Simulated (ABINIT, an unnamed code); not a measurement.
# LiCl (P6_3mc): Bethe-Salpeter spectra with ABINIT, part 3 of 3

Aim: the absorption spectrum of LiCl (P6_3mc) with electron-hole interaction, and what each part of the kernel does.

ABINIT 10.8.3 and the unnamed code; LDA and many-body steps on it, plane waves. Known limits of the many-body steps: not at the basis limit; coarse k mesh; bindings not settled in the k mesh.

So far. Step 12 (Empty states on the mesh, 6×6×4 mesh, 26 bands): On this mesh the gap is 5.643 eV.

## 14. Negative scissors

Level of this step: Bethe-Salpeter equation on LDA with a scissors shift, plane waves, norm-conserving pseudopotentials (ABINIT).

File run.abi:

```
acell 3*1.0 Angstrom
rprim 
  3.924882208329 0.000000000018 0.000000000000
  -1.962441104180 3.399047699266 0.000000000000
  0.000000000000 0.000000000000 6.357161000000
ntypat 2
znucl 3 17
natom 4
typat 1 1 2 2
xred 
  0.666666666667 0.333333333333 0.876017000000
  0.333333333333 0.666666666667 0.376017000000
  0.666666666667 0.333333333333 0.498984000000
  0.333333333333 0.666666666667 0.998984000000
pp_dirpath "pseudos"
pseudos "Li.upf, Cl.upf"
ecut 33
ngkpt 3 3 2
nshiftk 1
shiftk 0 0 0
kptopt 1
chksymbreak 0
istwfk *1
occopt 1
irdwfk 1
optdriver 99
bs_calctype 1
mbpt_sciss -3.0 eV
bs_loband 5
nband 12
bs_exchange_term 1
bs_coulomb_term 11
bs_coupling 0
bs_algorithm 1
bs_freq_mesh 0 6 0.05 eV
zcut 0.15 eV
ecuteps 3.6
ecutwfn 16.5
inclvkb 2
irdscr 1
indata_prefix "in"
outdata_prefix "out"
tmpdata_prefix "tmp"
```

On the command line:

```bash
$ OMP_NUM_THREADS=1 mpirun -n 4 abinit run.abi > log
```

Numbers of over 12 decimals in the logs are rounded to 6 here.

Log:

```text
.Version 10.8.3 of ABINIT. v10.8.2 released Aug 2026.

 Symmetries : space group P6_3 m c (#186); Bravais hP (primitive hexag.)
[... echo of the input left out ...]
== DATASET  1 ==================================================================
-   mpi_nproc: 4, omp_nthreads: 1 (-1 if OMP is not activated)

--- !DatasetInfo
iteration_state: {dtset: 1, }
dimensions: {natom: 4, nkpt: 6, mband: 12, nsppol: 1, nspinor: 1, nspden: 1, mpw: 1854, }
cutoff_energies: {ecut:  16.5, pawecutdg:  -1.0, }
electrons: {nelect:   2.00000000E+01, charge:   0.00000000E+00, occopt:   1.00000000E+00, tsmear:   1.00000000E-02, }

 Exciton: Calculation of dielectric properties by solving the Bethe-Salpeter equation
 in frequency domain and reciprocal space on a transitions basis set.
 Based on a program developed by L. Reining, V. Olevano, F. Sottile,
 S. Albrecht, and G. Onida. Incorporated in ABINIT by M. Giantomassi.

.Using double precision arithmetic ; gwpc =  8

[... cell and pseudopotentials left out ...]
--------------------------------------------------------------------------------

 ==== K-mesh for the wavefunctions ====
 Number of points in the irreducible wedge :     6
[... list of points left out ...]
 Together with 12 symmetry operations and time-reversal symmetry
 yields    18 points in the full Brillouin Zone.

 ==== Q-mesh for the screening function ====
 Number of points in the irreducible wedge :     6
[... list of points left out ...]
 Together with 12 symmetry operations and time-reversal symmetry
 yields    18 points in the full Brillouin Zone.

 vcoul_init : cutoff-mode = AUXILIARY_FUNCTION
 q-points for optical limit:   1
     1)      0.000010    0.000020    0.000030
 setmesh: FFT mesh size selected  =    18x   18x   36
[...]
average of density, n =  0.034927
 r_s =    1.8978
 omega_plasma =   18.0275 [eV]

. Writing resonant excitonic Hamiltonian on file out_BSR; file size=   0.00 [Gb].
 Direct diagonalization of the resonant excitonic Hamiltonian, Matrix size= 216
. Using LAPACK sequential version.
 Excitonic eigenvalues in eV up to n=   32
   1.10020   1.10050   1.11024   1.38161   1.38167   2.42176   2.42210   2.46237
   2.46271   2.59042   2.70290   2.70352   2.71287   2.71352   2.74063   2.81239
   2.82778   2.88631   2.88660   2.89368   2.89394   2.93265   2.93270   3.01261
   3.01273   3.06435   3.07200   3.13638   3.13654   3.14563   3.14573   3.17677

 First excitonic eigenvalue=    1.10 [eV]
 Last  excitonic eigenvalue=    6.60 [eV]

 GW  direct gap       2.52  0.00 [eV]
 EXC direct gap       1.10  0.00 [eV]
 EXC binding energy   1.42  0.00 [eV]

 Excitonic eigenvalues up to the GW energy gap [eV]
  1 (  1.10  0.00)
  2 (  1.10  0.00)
  3 (  1.11  0.00)
[...]
8 (  2.46  0.00)
  9 (  2.46  0.00)

 Macroscopic dielectric function:
 omega [eV] <KS_RPA_nlf>  <GW_RPA_nlf>  <BSE>
   0.0000   1.8363   0.0000   2.3998   0.0000   3.9703   0.0000
   0.0500   1.8364   0.0002   2.4001   0.0012   3.9733   0.0193
   0.1000   1.8365   0.0004   2.4007   0.0025   3.9823   0.0390
[...]
0.4000   1.8387   0.0018   2.4131   0.0102   4.1823   0.1939
   0.4500   1.8394   0.0020   2.4167   0.0116   4.2463   0.2333

 Writing KS-RPA macroscopic dielectric function without local fields to file: out_RPA_NLF_MDF
 Writing GW-RPA macroscopic dielectric function without local fields to file: out_GW_NLF_MDF
 Writing EXC Macroscopic dielectric function to file: out_EXC_MDF

== END DATASET(S) ==============================================================
================================================================================

 -outvars: echo values of variables after computation  --------
           etotal      0.0000000000E+00
            nband          12
             nkpt           6
          spgroup         186
 [... the other variables as echoed above ...]

 Calculation completed.
```

The run ended normally, though the input holds a fault or crude settings.

The fault put into this input: negative scissors.

## 15. The runs together

```tsv
run	mesh	transitions	broadening (eV)	direct gap (eV)	lowest state (eV)	binding (eV)	mesh cell's term (eV)	tallest peak (eV)	height
excitons	3×3×2	864	0.15	8.505	7.047	1.458	1.454	8.40	8.81
triplet (no exchange term)	3×3×2	432	0.15	8.505	6.993	1.512	1.454	-	-
beyond Tamm-Dancoff	3×3×2	432	0.15	8.505	7.060	1.445	1.454	8.40	8.03
model screening	3×3×2	864	0.15	8.505	-	-	1.418	8.50	8.80
denser, shifted k mesh (6×6×4)	6×6×4	6912	0.15	8.630	-	-	0.709	7.60	7.17
denser, shifted k mesh (6×6×4)	6×6×4	6912	0.15	8.630	-	-	0.709	7.60	7.17
```

## 16. Results

```json
{
  "excitons": "lowest state 7.047 eV (not settled in the k mesh)",
  "triplet (no exchange term)": "lowest state 6.993 eV (not settled in the k mesh)",
  "beyond Tamm-Dancoff": "lowest state 7.060 eV (not settled in the k mesh)",
  "model screening": "tallest peak 8.5 eV",
  "denser, shifted k mesh (6×6×4)": "tallest peak 7.6 eV"
}
```

In words: On the 3×3×2 mesh the lowest exciton lies at 7.047 eV, 1.458 eV below the direct gap; one cell of the mesh carries a screened Coulomb term of 1.45 eV by a cubic estimate, rough for this lattice, so this binding is not shown settled. Triplet (no exchange term), against «excitons (3×3×2)»: the lowest state moves by −0.054 eV (keys changed: nband, bs_exchange_term and bs_freq_mesh). Triplets are dark. Beyond Tamm-Dancoff, against «excitons (3×3×2)»: the lowest state moves by +0.013 eV (keys changed: nband, bs_coupling and bs_freq_mesh). Model screening, against «excitons (3×3×2)»: the tallest peak goes from 8.40 eV to 8.50 eV (keys changed: bs_coulomb_term, bs_algorithm, irdscr, mdf_epsinf, irdden, bs_haydock_niter and bs_haydock_tol). Denser, shifted k mesh (6×6×4), against «model screening (3×3×2)»: the tallest peak goes from 8.50 eV to 7.60 eV (keys changed: ngkpt, shiftk, kptopt and ecuteps). Denser, shifted k mesh (6×6×4), against «denser, shifted k mesh (6×6×4)»: the tallest peak stays. For «beyond Tamm-Dancoff» the program prints the energy to 0.01 eV alone, so further digits and smaller shifts mean nothing. A rigid shift treats all transitions alike. In the G0W0 table the openings from the upper filled bands to the empty bands at the same k run from +2.99 to +3.30 eV (median +3.14), where the shift is +2.99 eV, so peaks stand off by such differences. Lines within a few meV of each other can be one level split by numerical noise, or distinct levels. Screening is static and electronic alone, and only transitions inside the band window count. The 3×3×2 mesh is coarse for this cell, which bears on the long-range parts of exchange and screening.

[Paths, hosts, dates, memory and timing lines, banners, echoed tables and standing remarks are left out of the program output.]

[Logs are printed without paths, hosts, clocks, repeated set-up lines and the standing remarks that a program may print on its own settings, such as how far it seeks lower states.]

[Runs of the session that timed out or met a known fault of the program may be left out.]

[Hosts, paths, dates, database ids (printed as entryN), source tags and the programs' standing remarks are cut or masked in the printed files.]

[G0W0 gaps are taken among the corrected bands and points alone; a level outside them can change the order at an edge.]

[Where the unnamed code stands beside ABINIT at settings called matched, ABINIT's density can come from a denser mesh and the files from another edition; pairs whose starting gaps differed by over 0.03 eV were left out, so agreement reads better than it is.]
